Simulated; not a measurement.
# Charge state +1 of V_Li in LiF (Fm-3m), part 2 of 2

How does the lattice of LiF (Fm-3m) respond to V_Li at charge +1, and which states lie at the filling edge? The model is a cell of 54 host atoms with 1 Li taken out.

Plane-wave PAW DFT, PBEsol and r2SCAN; relaxation and single points of a defect supercell at fixed charge in a uniform background.

So far: Starting point; Geometry, PBEsol.

### 3. Levels and charges at this geometry

Level of this step: plane-wave PAW DFT, PBEsol; single point of a charged defect supercell on the structure relaxed with PBEsol; PAW set soft_1.

Defect states can disperse in a cell of this size, so the energy is taken again at a 2×2×2 shifted mesh, on the relaxed structure. This run also reports how far each state near the gap is spread, and the spin density at the nuclei.

The sampling is now a 2×2×2 shifted mesh.

qp1_M2.point/input.yaml

```yaml
crystal:
  checkpoint: "../qp1_M2.relax.run"
  host: checkpoint
total_charge: 1
basis:
  ecutwfc: 420
  xc_grid: 2
hamiltonian:
  xc: pbesol
  pseudopotentials: { kind: paw, paw: { folder: soft_1 }, xc_functional: pbe }
kpoints:
  mp_grid: { grid: [2, 2, 2], shift: [0.5, 0.5, 0.5] }
magnetization:
  spin_polarized: true
  initial_magnetization: 2
  spin_locking: { lock_magnetization: hard }
scf:
  occupations: { method: fermi_dirac, width: 0.01 }
  max_iter: 80
output:
  forces: true
  eigenvalues: true
  charged_corrections:
    epsilon: 2.09
    static_epsilon: 9.46
    defect_position: [0.666667, 0.666667, 0.333333]
  eigenstates: { localisation: true }
  populations: true
  efg: {}
checkpoint:
  read: "../qp1_M2.relax.run"
  write: "../qp1_M2.point.run"
  compress: false
  write_wavefunctions: false
  write_every: 100000
```

Started as:

```
$ dft run input.yaml --threads 4 --pin off --max-ram 7536MiB --backend cpu --events-out ev --progress --plain --runs-dir out
```

Numbers of over 12 decimals in the logs are rounded to 6 here.

The log of the run:

```text
[...]
crystal.checkpoint: the structure is that of <dir>, a `relax` run, at its step 5: its result, under pbesol at a charge of 1 e; 53 atoms read, 0 with a starting moment; crystal.structure_sha256 for this input is
[...]
Crystal: 53 atoms, lattice volume = 434.138 Å³
Basis set: ecut = 420 eV, 8441 PW (Γ), exchange–correlation on 120×120×120 points (8 copies of the dense FFT grid, shifted against one another)
Bands: 187, of which v1, the nominal top of the filled ones, is band 133 counted from 1 (132 counted from 0)
Symmetry: 1 space group operations
[...]
k-points: 4 of 8 (time reversal used)
[...]
Stability of the state it starts from, as read at its close in the collinear treatment: not read negative (Ritz values of 1 − χ₀K, real part plus size of imaginary part, from 0.94 to 1.0, by its mixing steps under no symmetry); [...]
Starting moments: Σ|m| = 2 μB on 53 of 53 sites; this step starts from the density that it was given
[...]
iter 1 solved again at ethr=2.25e-5 eV; its pass at ethr=3.10e-3 eV (dr2=5.99e-2 eV) is discarded
[...]
SCF iter  21: F=-26968.130169 eV  HF=-26968.130169 eV  |F-HF|=5.09e-10  |Δ(HF+E_count)|=  2.55e-10  Δρ=6.59e-7 (↑2.52e-7 ↓6.59e-7)  dr2=2.30e-9  dr2_m=5.40e-10  M=2.000 μB ∫|m|=2.118 μB  ethr=2.99e-12  ⟨swp⟩=2.4  Hψ=2652  notcnv=0
SCF 1 converged in 21 iterations: F = -26968.130169 eV  dr2 = 2.30e-9
[...]
SCF converged after 21 iterations
[...]
Magnetization: 2.0000 μB (134.0000 up, 132.0000 down)
Absolute magnetization: 2.1174 μB (∫|ρ↑−ρ↓|, with the PAW one-centre terms)
[...]
Per-site moments (μB) at R_I (Å): [(7.910771995003969e-5, 0.795956), (0.073990, 0.824819), (-0.000364729, 0.824819), [... 50 left out ...]
Free energy (F): -26968.130169 eV
[...]
Internal energy: -26968.120988 eV  (E = F + TS)
E sigma→0 (E₀):  -26968.125578 eV
Entropy (-TS):   -0.009180 eV (-0.173 meV/atom)
Fermi energy:    0.688017 (↑ 5.366420, ↓ 0.688017) eV
[...]
--- Forces (eV/Å), atoms counted from 1 ---
  atom   1  Li    -0.01257415    -0.01793782     0.03624488
  atom   2  F     -0.00599798    -0.00456932    -0.00471887
  [... 18 atoms left out ...]
  atom  21  Li     0.00475553    -0.00617411    -0.00009825
  [... 6 atoms left out ...]
  atom  28  F     -0.00736877    -0.01242138     0.03394745
  [... 3 atoms left out ...]
  atom  32  F     -0.00817848     0.03532745    -0.01202619
  [... 1 atom left out ...]
  atom  34  F     -0.03618379     0.00909264     0.00983502
  atom  35  Li     0.00484515     0.00173776    -0.00698582
  [... 1 atom left out ...]
  atom  37  Li    -0.00168555    -0.00649318     0.00771384
  [... 6 atoms left out ...]
  atom  44  F      0.03479641    -0.01127273    -0.00868009
  [... 1 atom left out ...]
  atom  46  F      0.01033363    -0.03244374     0.01306017
  atom  47  Li    -0.00067708     0.00974959    -0.01106630
  [... 2 atoms left out ...]
  atom  50  F      0.00830864     0.00873775    -0.03367936
  [... 3 atoms left out ...]
  max |Σ_I F_I| component: 3.11e-6 eV/Å
--- PAW observables at the nuclei: V_zz in 10²¹ V/m², potentials from the cell's mean, atoms counted from 1 ---
  [... 40 lines on atoms farther from the defect left out ...]
  atom  21  Li V_zz =    +0.005451   η = 0.1498   by run symmetry: allowed
            electrostatic potential = -166.488563 V   contact ρ = 92.985600 e/Å³   contact ρ_s (e/Å³): all electrons -0.007790, valence -0.007706
  [... 12 lines on atoms farther from the defect left out ...]
  atom  28  F  V_zz =    +3.360410   η = 0.2593   by run symmetry: allowed
[...]
atom  32  F  V_zz =    +3.356661   η = 0.2602   by run symmetry: allowed
[...]
atom  34  F  V_zz =    +3.343277   η = 0.2599   by run symmetry: allowed
[...]
atom  35  Li V_zz =    +0.005519   η = 0.1967   by run symmetry: allowed
[...]
atom  37  Li V_zz =    +0.005902   η = 0.2081   by run symmetry: allowed
[...]
atom  44  F  V_zz =    +3.349040   η = 0.2584   by run symmetry: allowed
[...]
atom  46  F  V_zz =    +3.350624   η = 0.2600   by run symmetry: allowed
[...]
atom  47  Li V_zz =    +0.005917   η = 0.1146   by run symmetry: allowed
[...]
atom  50  F  V_zz =    +3.349310   η = 0.2592   by run symmetry: allowed
[...]
--- Charged-cell corrections in eV (Makov–Payne, q = +1.000 e, ε = 2.090 of the electrons, 9.460 with the ions) ---
[...]
E_corr1          = +1.314032  (monopole, q²α_M/2εL)
  F Makov-Payne    = n/a  (the rows are of the electrons' constant alone; dft place-levels tells what screens the charge)
[...]
--- Band table (eV; the first three rows and the last of 8) ---
[...]
[... further k-points left out ...]
--- Löwdin populations: 53 sites ---
  site symbol       q [e]    m [muB]
     0     Li      2.2185    -0.0018
     1      F      7.6613     0.0787
  [... 18 atoms left out ...]
    20     Li      2.2146    -0.0018
  [... 6 atoms left out ...]
    27      F      7.6169     0.1489
  [... 3 atoms left out ...]
    31      F      7.6168     0.1490
  [... 1 atom left out ...]
    33      F      7.6172     0.1485
    34     Li      2.2146    -0.0018
  [... 1 atom left out ...]
    36     Li      2.2146    -0.0018
  [... 6 atoms left out ...]
    43      F      7.6171     0.1487
  [... 1 atom left out ...]
    45      F      7.6171     0.1487
    46     Li      2.2146    -0.0018
  [... 2 atoms left out ...]
    49      F      7.6171     0.1486
  [... 3 atoms left out ...]
  spilling = 0.005397 (of n_electrons = 266.000000)
```

Wall time 87 s (4 threads of Arm Neoverse V1, shared host); peak memory 1.9 GiB.

Under PBEsol at a 2×2×2 shifted mesh the largest force component on this structure is 0.04 eV/Å.

States next to the filling edge at the first k-point, on the run's own zero (eigenstates.tsv). The participation number counts the atoms that a state is spread over, of 53; bands count from 0.

| spin | band | energy (eV) | occupation | participation | largest share on | share |
| --- | --- | --- | --- | --- | --- | --- |
| down | 124 | 0.535 | 1.00 | 22.8 | F51 | 0.07 |
| down | 125 | 0.535 | 1.00 | 22.7 | F22 | 0.07 |
| down | 126 | 0.570 | 1.00 | 22.4 | F32 | 0.07 |
| down | 127 | 0.580 | 1.00 | 25.0 | F36 | 0.06 |
| down | 128 | 0.598 | 1.00 | 22.8 | F6 | 0.08 |
| down | 129 | 0.598 | 1.00 | 22.8 | F6 | 0.08 |
| down | 130 | 0.704 | 0.16 | 13.1 | F34 | 0.16 |
| down | 131 | 0.705 | 0.16 | 13.0 | F32 | 0.14 |
| down | 132 | 0.758 | 0.00 | 23.0 | F44 | 0.08 |
| down | 133 | 0.759 | 0.00 | 23.0 | F46 | 0.08 |
| down | 134 | 10.144 | 0.00 | 52.9 | F32 | 0.02 |
| up | 128 | 0.460 | 1.00 | 24.6 | F26 | 0.07 |
| up | 129 | 0.460 | 1.00 | 24.6 | F26 | 0.07 |
| up | 130 | 0.496 | 1.00 | 25.5 | F40 | 0.06 |
| up | 131 | 0.497 | 1.00 | 25.6 | F8 | 0.06 |
| up | 132 | 0.597 | 1.00 | 27.9 | F48 | 0.05 |
| up | 133 | 0.597 | 1.00 | 27.9 | F22 | 0.05 |
| up | 134 | 10.124 | 0.00 | 52.8 | F32 | 0.02 |
| up | 135 | 11.167 | 0.00 | 51.6 | F6 | 0.02 |
| up | 136 | 11.570 | 0.00 | 47.4 | F6 | 0.04 |
| up | 137 | 11.637 | 0.00 | 49.1 | Li5 | 0.03 |
| up | 138 | 11.672 | 0.00 | 42.9 | F14 | 0.04 |

Valence electrons by atom (Löwdin), nearest atoms first, with the excess over far atoms of the same element, which can also hold differences between inequivalent host sites (the log counts sites from 0):

```csv
atom,distance from the centre (Å),electrons,excess
F28,2.11,7.617,-0.055
F32,2.11,7.617,-0.055
F34,2.11,7.617,-0.055
F46,2.11,7.617,-0.055
F50,2.11,7.617,-0.055
F44,2.11,7.617,-0.055
Li47,2.77,2.215,-0.003
Li35,2.77,2.215,-0.003
```

The largest moments in the atoms' spheres: F32 0.14, F28 0.14, F44 0.14, F46 0.14, F50 0.14, F34 0.14 μB.

Contact couplings A = (2/3) μ0 ge μB gN μN ρs / (2S h), for each element's most abundant magnetic isotope:

| atom | isotope | distance from the centre (Å) | contact spin density (e/Å³) | A (MHz) |
| --- | --- | --- | --- | --- |
| F32 | 19F | 2.11 | 0.0262 | 8.2 |
| F28 | 19F | 2.11 | 0.0262 | 8.2 |
| F46 | 19F | 2.11 | 0.0262 | 8.2 |
| F50 | 19F | 2.11 | 0.0262 | 8.2 |
| F44 | 19F | 2.11 | 0.0261 | 8.1 |
| F34 | 19F | 2.11 | 0.0261 | 8.1 |
| F42 | 19F | 4.48 | 0.0129 | 4.0 |
| F12 | 19F | 4.48 | 0.0128 | 4.0 |
| F2 | 19F | 4.48 | 0.0128 | 4.0 |
| F4 | 19F | 4.48 | 0.0128 | 4.0 |

### 4. Single point, r2SCAN

r2SCAN on the same structure is run to see how far the result rests on the functional, though not on the errors that semilocal functionals share; the sampling changes too, to one point at (¼, ¼, ¼), so differences hold both changes.

The sampling is now one point at (¼, ¼, ¼).

qp1_M2.r2scan/input.yaml

```yaml
crystal:
  checkpoint: "../qp1_M2.relax.run"
  host: checkpoint
total_charge: 1
basis:
  ecutwfc: 500
  xc_grid: 2
hamiltonian:
  xc: r2scan
  pseudopotentials: { kind: paw, paw: { folder: soft_1 } }
kpoints:
  mp_grid: { grid: [1, 1, 1], shift: [0.25, 0.25, 0.25] }
magnetization:
  spin_polarized: true
  initial_magnetization: 2
  spin_locking: { lock_magnetization: hard }
scf:
  occupations: { method: fermi_dirac, width: 0.01 }
  max_iter: 80
output:
  forces: true
  eigenvalues: true
  charged_corrections:
    epsilon: 2.09
    static_epsilon: 9.46
    defect_position: [0.666667, 0.666667, 0.333333]
checkpoint:
  write: "../qp1_M2.r2scan.run"
  compress: false
  write_wavefunctions: false
  write_every: 100000
```

The log of the run:

```text
[...]
Warning: This run holds its total moment fixed (magnetization.spin_locking.lock_magnetization: hard) and mixes its density by anderson or broyden (scf.mixing.algorithm, typed or taken by auto). [...]
[...]
Crystal: 53 atoms, lattice volume = 434.138 Å³
Basis set: ecut = 500 eV, 11017 PW (Γ), exchange–correlation on 128×128×128 points (8 copies of the dense FFT grid, shifted against one another)
Bands: 187, of which v1, the nominal top of the filled ones, is band 133 counted from 1 (132 counted from 0)
Symmetry: 1 space group operations
[...]
k-points: 1
[...]
Starting moments: Σ|m| = 2 μB on 53 of 53 sites
[...]
atom   2  F     -0.00440162    -0.00359730     0.00131277
  [... 18 atoms left out ...]
  atom  21  Li     0.01194261    -0.01349145    -0.00123428
  [... 6 atoms left out ...]
  atom  28  F      0.00158408    -0.00392251     0.03176789
  [... 3 atoms left out ...]
  atom  32  F      0.00003484     0.03207898    -0.00330379
  [... 1 atom left out ...]
  atom  34  F     -0.03266943     0.00037578     0.00241355
  atom  35  Li     0.01371698     0.00127449    -0.01196053
  [... 1 atom left out ...]
  atom  37  Li    -0.00163811    -0.01418624     0.01258597
  [... 6 atoms left out ...]
  atom  44  F      0.03295818    -0.00268518     0.00090001
  [... 1 atom left out ...]
  atom  46  F      0.00175958    -0.03139120     0.00453413
  atom  47  Li    -0.00055816     0.01686829    -0.01838644
  [... 2 atoms left out ...]
  atom  50  F      0.00039808    -0.00036795    -0.02981390
  [... 3 atoms left out ...]
  max |Σ_I F_I| component: 1.85e-3 eV/Å
[...]
E_corr1          = +1.314032  (monopole, q²α_M/2εL)
[...]
--- Band table (eV) ---
[...]
[key lines of the parts left out:]
SCF converged after 25 iterations
Magnetization: 2.0000 μB (134.0000 up, 132.0000 down)
Free energy (F): -27282.557167 eV
Fermi energy:    0.251798 (↑ 5.386491, ↓ 0.251798) eV
```

Run time: 49 s. Hardware: 4 threads; peak memory 1.5 GiB.

Under r2SCAN at one point at (¼, ¼, ¼) the largest force component on this structure is 0.04 eV/Å. Filled and empty levels lie 0.04 eV apart, against 0.05 eV under PBEsol at the same k-points.

The largest moments in the atoms' spheres: F46 0.14, F28 0.14, F44 0.14, F32 0.14, F50 0.14, F34 0.14 μB.

From the caveats of place-levels on the PBEsol run of this state at a 2×2×2 shifted mesh, each cut to its opening words:

- charge +1 (2 μB): it parts from the run at its places by a charge that spreads by about 2.7 Å along one vector (1.2 Å or more is wide), by its potential at epsilon 2.09, taken [...]
- charge +1 (2 μB): a band-filling correction moves a carrier to the host's band edge, which changes its energy by -0.114 eV
- charge +1 (2 μB): its alignment with the host at atomic sites is doubtful: the cell is too small to show whether the defect's potential has decayed: take a larger one

### 5. What came out

```yaml
charge: +1
total_moment: 2.00 μB, locked in the input
energy_gained_in_the_first_finished_relaxation_of_this_state_as_set_up: 0.43 eV, from the randomly displaced start
largest_displacement_from_the_ideal_sites_pbesol: 0.10 Å
atoms_nearest_to_the_centre_pbesol: F 2.11, F 2.11, F 2.11, F 2.11, F 2.11, F 2.11 Å
states_at_the_filling_edge: filled in part
largest_moment_in_an_atom_s_sphere: 0.14 μB on F32; 5 others come within a tenth of that
largest_moment_in_an_atom_s_sphere: 0.14 μB on F46; 5 others come within a tenth of that
```

What this shows: At charge +1 the cell relaxes by 0.43 eV from its start (a figure that depends in part on that start) in its first finished relaxation; after the last one (PBEsol) atoms stand up to 0.10 Å from the ideal sites. place-levels (PBEsol) holds charge +1 at 2 μB (lowest) and 0 μB (0.03 eV over the lowest), and puts (+1/0) at 0.00 eV (with band filling) above the valence top, with a gap of 9.06 eV. The energy fell by 0.426 eV from the randomly displaced start; against the sites as typed, F34 ends farthest off, by 0.10 Å. Against a neutral run at the same places, place-levels reads the difference in charge as wide (2.68 Å where it is widest against the cell, wide from 1.20 Å); the carrier so read can be that of either run. Under PBEsol at a 2×2×2 shifted mesh, some levels at the filling edge are filled in part, under a smearing of 0.01 eV. Under PBEsol at a 2×2×2 shifted mesh, the place-levels run that reads this state adds a band-filling term of -0.11 eV, which it does where it finds carriers beyond a band edge of the host. Under PBEsol the spin or a carrier reads as spread out; as far as it is, those hyperfine couplings shrink as the cell grows and aren't those of a centre alone. Under r2SCAN at one point at (¼, ¼, ¼), the place-levels run that reads this state adds a band-filling term of -0.04 eV, which it does where it finds carriers beyond a band edge of the host. Keep in mind: the images are only 8.5 Å apart; PBEsol makes the gap too small and tends to spread out bound carriers.

[Logs are printed without paths, hosts, clocks, repeated set-up lines and the standing remarks that a program may print on its own settings, such as how far it seeks lower states.]

[Hosts, paths, dates, database ids (printed as entryN), source tags and the programs' standing remarks are cut or masked in the printed files.]

[A defect's name tells the site on which it was built; relaxed atoms can leave that site.]

[For some hosts the program warned that the k-mesh of the response run may be too coarse for force constants and the static dielectric constant; such warnings are not shown here.]
